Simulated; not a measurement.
**Sensitivity of the G0W0 gap of SiO2 (Stishovite)**

Aim: change settings of a G0W0 run on SiO2 (Stishovite) and see what moves.

Method: G0W0 on PBE, plane waves, PAW; PAW set soft_1.

**1. Starting point**

Symmetry: P4_2/mnm, No. 136, tetragonal system. Conventional cell: a = 4.177 Å, b = 4.177 Å, c = 2.665 Å, α = 90.00°, β = 90.00°, γ = 90.00°. Nearest to Si lie 6 O at 1.76 to 1.81 Å. Nearest to O lie 3 Si at 1.76 to 1.81 Å. Farther neighbours and most contacts between anions are not listed.

As a file:

```cif
data_structure
_symmetry_space_group_name_H-M 'P 1'
_symmetry_Int_Tables_number 1
_cell_length_a 4.1773
_cell_length_b 4.1773
_cell_length_c 2.6652
_cell_angle_alpha 90.000
_cell_angle_beta 90.000
_cell_angle_gamma 90.000
_cell_volume 46.51
loop_
_atom_site_label
_atom_site_type_symbol
_atom_site_fract_x
_atom_site_fract_y
_atom_site_fract_z
_atom_site_occupancy
Si1 Si 0.00000 0.00000 0.00000 1
Si2 Si 0.50000 0.50000 0.50000 1
O3 O 0.30590 0.30590 0.00000 1
O4 O 0.19410 0.80590 0.50000 1
O5 O 0.69410 0.69410 0.00000 1
O6 O 0.80590 0.19410 0.50000 1
```

The cell and positions come from the Crystallography Open Database and are kept as given unless a step says otherwise.

**2. The base run: 4×4×6 mesh, 37 empty bands, screening to 50 eV, PAW set soft_1 files**

G0W0 replaces the xc potential by the self-energy, built once from these orbitals. Only a window of levels is corrected, while the sums run over the empty bands that the input names. This step takes PAW set soft_1 files.

Contents of input.yaml:

```yaml
crystal:
  lattice:
    - [4.1773, 0.0, 0.0]
    - [0.0, 4.1773, 0.0]
    - [0.0, 0.0, 2.6652]
  atoms:
    - { symbol: Si, position: [0.0, 0.0, 0.0] }
    - { symbol: Si, position: [0.5, 0.5, 0.5] }
    - { symbol: O, position: [0.3059, 0.3059, 0.0] }
    - { symbol: O, position: [0.1941, 0.8059, 0.5] }
    - { symbol: O, position: [0.6941, 0.6941, 0.0] }
    - { symbol: O, position: [0.8059, 0.1941, 0.5] }
kpoints:
  mp_grid: { grid: [4, 4, 6] }
hamiltonian:
  xc: pbe
  pseudopotentials: { kind: paw, paw: { folder: soft_1 } }
scf:
  occupations: { method: fixed }
gw:
  n_empty_bands: 37
  ecut_chi: 50
  qp_bands: [v2, c2]
  qp_kpoints: band_edges
  screening: { model: contour_deformation }
```

The run is started by

```console
> dft run input.yaml --threads 2 --pin off --max-ram 73728MiB --backend cuda --events-out ev --progress --plain --runs-dir out --devices 1 --max-vram 13GiB
```

Numbers of over 12 decimals in the logs are rounded to 6 here.

The log of the run:

```text
GPUs: using 1 of 1 available (devices: 1).
Engine: dft, x86_64-unknown-linux-gnu
Pseudopotentials: kind: paw
Pseudopotential: Si, paw, valence charge 4, recommended cutoff 420 eV (normal), soft_1/Si.paw
Pseudopotential: O, paw, valence charge 6, recommended cutoff 420 eV (normal), soft_1/O.paw
Functional definition: PBE
  parameter kappa = 0.804
  parameter beta = 0.066725
  exchange = pbe_x(kappa = kappa, mu = beta*pi^2/3)
  correlation = pbe_c(beta = beta)
device memory: the entry about to start is reckoned to put 0.6 GiB on a device that reports 64.2 GiB free (of which the cap on the GPU budget leaves the run 13.0 GiB)
GPU FFT provider: cuFFT
GPU libraries: cuBLAS 13.8.2, cuFFT 12.4.0, cuSOLVER 12.3.4
Crystal: 6 atoms, lattice volume = 46.507 Å³
Basis set: ecut = 420 eV, 913 PW (Γ)
Bands: 22, of which v1, the nominal top of the filled ones, is band 16 counted from 1 (15 counted from 0)
Symmetry: 16 space group operations
Space group: P42/mnm (ITA 136), of the structure as read, at distance tolerance 3.6e-5 Å
k-points: 24 of 96
Non-local potential: Si, projectors of the file, l = 0: 2, l = 1: 2, l = 2: 1
Non-local potential: O, projectors of the file, l = 0: 2, l = 1: 2, l = 2: 1
PAW form: soft (Blöchl's): semilocal exchange-correlation on the pseudo side does not see the compensation charge
PAW one-centre angular grid: Si, 110 points (default); XC on 64 Gauss nodes
PAW one-centre angular grid: O, 110 points (default); XC on 64 Gauss nodes
Initial density: superposition of atomic densities (chi_scale 0.1, normalization cell, long waves kept (reshape's long-wave potential 0.00 eV rms))
Initial wavefunctions: pseudopotential atomic-orbital guess
GPU buffer pool allocated for 16200 grid points (all kernels)
GPU transforms: local potential and band sums: pruned to the plane-wave sphere, on 27×27×18
Functional: x = pbe(κ = 0.804, μ = 0.219515), c = pbe(β = 0.066725)
SCF iter   1: F=—  HF=-3549.223019 eV  |F-HF|=—  |Δ(HF+E_count)|=         —  Δρ=1.50e-1  dr2=8.34e0  ethr=3.10e-3  ⟨swp⟩=4.2  Hψ=2371  notcnv=0  defer=95
preconditioner: auto → none  [insulator: Δε(μ)=6.760 eV  Ē_g=19.708 eV  n_scr=10 (ndim 8)  ℏωp=30.8 eV  f_vac=0.000  ε∞_Penn≈3.4]
SCF iter   2: F=—  HF=-3547.098058 eV  |F-HF|=—  |Δ(HF+E_count)|=    2.12e0  Δρ=6.51e-2  dr2=7.17e-1  ethr=3.10e-3  ⟨swp⟩=3.5  Hψ=1361  notcnv=0  defer=85
SCF iter   3: F=—  HF=-3546.955035 eV  |F-HF|=—  |Δ(HF+E_count)|=   1.43e-1  Δρ=2.38e-2  dr2=9.28e-2  ethr=2.24e-3  ⟨swp⟩=2.8  Hψ=1075  notcnv=0  defer=94
SCF iter   4: F=—  HF=-3546.986351 eV  |F-HF|=—  |Δ(HF+E_count)|=   3.13e-2  Δρ=1.61e-3  dr2=5.95e-4  ethr=2.90e-4  ⟨swp⟩=2.0  Hψ=546  notcnv=0  defer=96
[...]
E_xc         = -405.765658
  E_vxc        = -470.517031  (∫ρ·V_xc dr)
  E_paw        = -1678.690174  (= ΣΔE_a)
  E_vpaw       = -182.668987  (= ΣTr[D̂ρ^β])
  E_aug_tail   = 0.003176  (compensation charges beyond the density's cutoff)
  E_ewald      = -1740.190554
  E_smearing   = -0.000000  (= −TS)
  E_closure    = -0.000000  (closes the sum)
  Σ components = -3546.986789   (vs F -3546.986789, Δ=0.00e0)
--- Band table (eV; the first three rows and the last of 24) ---
  k-point 0: bands = [... 12 lower, 8.0623, 9.6842, 9.6842, 10.5688, 16.2122, 17.3228, 19.1131, 19.1131, ... 2 higher]
  k-point 1: bands = [... 12 lower, 6.9345, 9.4086, 9.4086, 10.2269, 17.3567, 19.1127, 20.5867, 20.5867, ... 2 higher]
  k-point 2: bands = [... 12 lower, 5.8556, 8.5893, 8.5893, 9.1392, 18.5857, 20.9556, 21.4025, 22.9259, ... 2 higher]
  k-point 23: bands = [... 12 lower, 8.8069, 8.8069, 9.0087, 9.0087, 17.7922, 17.7922, 21.6238, 21.6238, ... 2 higher]
--- G₀W₀: contour deformation, 5 samples at zero and on the imaginary axis and 2 off it, 96 q-points, 37 empty bands' worth ---
  eigenvalues of the whole cell's RPA ε∞ on this k-mesh (on a slab, of 1 + 4πα/V) = 3.2687, 3.2687, 3.4375; static W/v taken at q = 0 is 0.300553
  bands read: the sum over 53 bands ends inside a degenerate multiplet in 15 slots, whose members it reads at an even weight; the widest, k=2: bands 53 to 54 (counted from 1) at 1/2 each
  gw.qp_kpoints: band_edges: 5 of 24 stored k-points solved, in 1 pass; an edge of the gap read off the rows below is read off those points alone
    valence top: of the k-points left out ik 5 came nearest to being solved in a further pass, in band 16 (counted from 1, as in the quasiparticle table): it holds the edge there only if its correction is more favourable than any solved in that band by at least 0.597 eV; those differ by 0.348 eV
    conduction bottom: of the k-points left out ik 12 came nearest to being solved in a further pass, in band 17 (counted from 1, as in the quasiparticle table): it holds the edge there only if its correction is more favourable than any solved in that band by at least 1.178 eV; those differ by 0.280 eV
    ik  band        ε_KS         Σx   Σc(E_QP)       V_xc       Z   E_QP_lin       E_QP  E_QP is
     0    15      9.6842   -27.7919     4.9000   -22.0665  0.8279     8.8546     8.8587  root
     0    16     10.5688   -28.2711     5.1278   -22.2771  0.8264     9.6981     9.7026  root
     0    17     16.2122   -13.8563    -4.0544   -19.8468  0.8574    18.1653    18.1483  root
     0    18     17.3228    -7.7707    -4.0011   -13.6044  0.8675    19.1702    19.1553  root
     1    15      9.4086   -27.5900     4.9471   -21.7646  0.8266     8.5256     8.5303  root
     1    16     10.2269   -27.9564     5.1552   -21.8640  0.8253     9.2842     9.2897  root
     1    17     17.3567   -14.1979    -4.0493   -20.4636  0.8523    19.5970    19.5731  root
     1    18     19.1127    -9.3465    -4.1672   -15.7088  0.8574    21.3328    21.3078  root
[...]
23    15      9.0087   -27.4414     5.3100   -21.0296  0.8197     7.8986     7.9069  root
    23    16      9.0087   -27.4414     5.3100   -21.0296  0.8197     7.8986     7.9069  root
    23    17     17.7922   -11.8238    -4.0723   -18.1036  0.8576    20.0229    19.9997  root
    23    18     17.7922   -11.8238    -4.0723   -18.1036  0.8576    20.0229    19.9997  root
[key lines of the parts left out:]
SCF converged after 7 iterations
Free energy (F): -3546.986789 eV
Fermi energy:    10.568797 eV
```

The job ended after 13 s (1 × NVIDIA H100 80GB HBM3 (shared by 6 runs) with 2 threads of AMD EPYC 7R13 (Zen 3), shared host; peak memory 1 GiB).

The column dr2 measures how far the density is from self-consistency, as an energy; F and HF (Harris–Foulkes) agree once it is small.

This step gave:

```
bands summed                                 : 53
RPA ε∞ on this mesh (eigenvalues)            : 3.269, 3.269, 3.438
plane waves in the screening matrix          : 39
q-points in the mesh                         : 96
G0W0 gap on the mesh                         : 8.446 eV
k of the valence top                         : 0, 0, 0
k of the conduction bottom                   : 0, 0, 0
starting gap on the mesh                     : 5.643 eV
Z at the valence top                         : 0.8264
Z at the conduction bottom                   : 0.8574
least direct G0W0 gap on the computed points : 8.446 eV
```

The gap on the mesh goes from 5.64 eV to 8.45 eV, a correction of +2.80 eV. Between the two edge states, bare exchange in place of the xc potential would open the gap by 11.98 eV, and correlation takes back 9.18 eV.

**3. Variant: no symmetry**

input.yaml, as its differences from that of step 2:

```diff
@@ -12,2 +12,3 @@
     - { symbol: O, position: [0.8059, 0.1941, 0.5] }
+  symmetry: { detect: false }
 kpoints:
@@ -20,4 +21,4 @@
 gw:
-  n_empty_bands: 37
-  ecut_chi: 50
+  n_empty_bands: 49
+  ecut_chi: 60
   qp_bands: [v2, c2]
```

The log of the run:

```text
GPUs: using 1 of 1 available (devices: 1).
[...]
GPU FFT provider: cuFFT
GPU libraries: cuBLAS 13.8.2, cuFFT 12.4.0, cuSOLVER 12.3.4
Crystal: 6 atoms, lattice volume = 46.507 Å³
Basis set: ecut = 420 eV, 913 PW (Γ)
Bands: 22, of which v1, the nominal top of the filled ones, is band 16 counted from 1 (15 counted from 0)
Symmetry: 1 space group operations
k-points: 52 of 96 (time reversal used)
[...]
GPU buffer pool allocated for 16200 grid points (all kernels)
[...]
SCF iter   1: F=—  HF=-3549.223010 eV  |F-HF|=—  |Δ(HF+E_count)|=         —  Δρ=1.50e-1  dr2=8.34e0  ethr=3.10e-3  ⟨swp⟩=4.2  Hψ=5129  notcnv=0  defer=204
[...]
SCF iter   8: F=-3546.986789 eV  HF=-3546.986789 eV  |F-HF|=3.55e-10  |Δ(HF+E_count)|=   1.10e-7  Δρ=3.61e-6  dr2=3.68e-9  ethr=3.13e-10  ⟨swp⟩=2.2  Hψ=3688  notcnv=0
SCF 1 converged in 8 iterations: F = -3546.986789 eV  dr2 = 3.68e-9
[...]
NSCF: frozen V_eff on 52 k-points, pencils in batches of 32, up to order 88
[...]
G₀W₀ screening: q 1/52
[... further progress lines ...]
SCF converged after 8 iterations
Free energy (F): -3546.986789 eV
[...]
Internal energy: -3546.986789 eV  (E = F + TS)
E sigma→0 (E₀):  -3546.986789 eV
Fermi energy:    10.568808 eV
[...]
--- Band table (eV; the first three rows and the last of 52) ---
  k-point 0: bands = [... 12 lower, 8.0623, 9.6842, 9.6842, 10.5688, 16.2122, 17.3228, 19.1131, 19.1132, ... 2 higher]
  k-point 1: bands = [... 12 lower, 6.9345, 9.4086, 9.4086, 10.2269, 17.3567, 19.1127, 20.5867, 20.5867, ... 2 higher]
  k-point 2: bands = [... 12 lower, 5.8556, 8.5893, 8.5893, 9.1392, 18.5857, 20.9556, 21.4025, 22.9259, ... 2 higher]
  k-point 51: bands = [... 12 lower, 8.8069, 8.8069, 9.0087, 9.0087, 17.7922, 17.7922, 21.6238, 21.6238, ... 2 higher]
[...]
0    15      9.6842   -27.7919     4.9170   -22.0665  0.8244     8.8719     8.8757  root
     0    16     10.5688   -28.2711     5.1510   -22.2771  0.8227     9.7216     9.7258  root
     0    17     16.2122   -13.8563    -4.1380   -19.8468  0.8554    18.0800    18.0647  root
     0    18     17.3228    -7.7707    -4.1358   -13.6044  0.8659    19.0333    19.0207  root
     1    15      9.4086   -27.5900     4.9589   -21.7646  0.8232     8.5376     8.5421  root
     1    16     10.2269   -27.9564     5.1742   -21.8640  0.8217     9.3036     9.3088  root
     1    17     17.3567   -14.1979    -4.1343   -20.4636  0.8500    19.5098    19.4880  root
     1    18     19.1127    -9.3465    -4.2944   -15.7088  0.8552    21.2026    21.1807  root
[...]
51    15      9.0087   -27.4414     5.3143   -21.0296  0.8167     7.9031     7.9112  root
    51    16      9.0087   -27.4414     5.3143   -21.0296  0.8167     7.9031     7.9112  root
    51    17     17.7922   -11.8238    -4.1675   -18.1036  0.8556    19.9255    19.9046  root
    51    18     17.7922   -11.8238    -4.1675   -18.1036  0.8556    19.9255    19.9046  root
```

Elapsed: 29 s, on 1 × NVIDIA H100 80GB HBM3 (shared by 6 runs) with 2 threads; peak memory 1 GiB; 32 s of CPU time.

The G0W0 gap on the mesh is 8.339 eV.

Against the base:

```
              setting  base  variant
          empty bands    37       49
screening cutoff (eV)    50       60
   symmetry detection     -    false
```

```
                                    quantity  variant   base
                    starting gap on the mesh    5.643  5.643
                        G0W0 gap on the mesh    8.339  8.446
least direct G0W0 gap on the computed points    8.339  8.446
                        Z at the valence top    0.823  0.826
                  Z at the conduction bottom    0.855  0.857
```

**4. Outcome**

- base: 8.45 eV, 13 s
- no symmetry: 8.34 eV, 29 s

**Reading.** No symmetry: the gap moves by −0.11 eV and the time by a factor of 2.2. The variant differs from the base in empty bands, screening cutoff and symmetry detection together, so the change can't be laid to one of them. Symmetry itself changes the cost, not the physics. All runs here use a coarse mesh and modest cutoffs; they test settings and are not final values. The 4×4×6 mesh is coarse for this cell (its supercell is 16 Å along the shortest edge). The RPA ε∞ on it, from the PBE start, is 3.27 and 3.44; such meshes misread the long-range screening, most where the gap is narrow.

[Paths, hosts, dates, memory and timing lines, banners, echoed tables and standing remarks are left out of the program output.]

[Logs are printed without paths, hosts, clocks, repeated set-up lines and the standing remarks that a program may print on its own settings, such as how far it seeks lower states.]

[Runs of the session that timed out or met a known fault of the program may be left out.]

[Cells called generated may have been cut or substituted from an entry of the Crystallography Open Database or the Materials Project.]

[Hosts, paths, dates, database ids (printed as entryN), source tags and the programs' standing remarks are cut or masked in the printed files.]
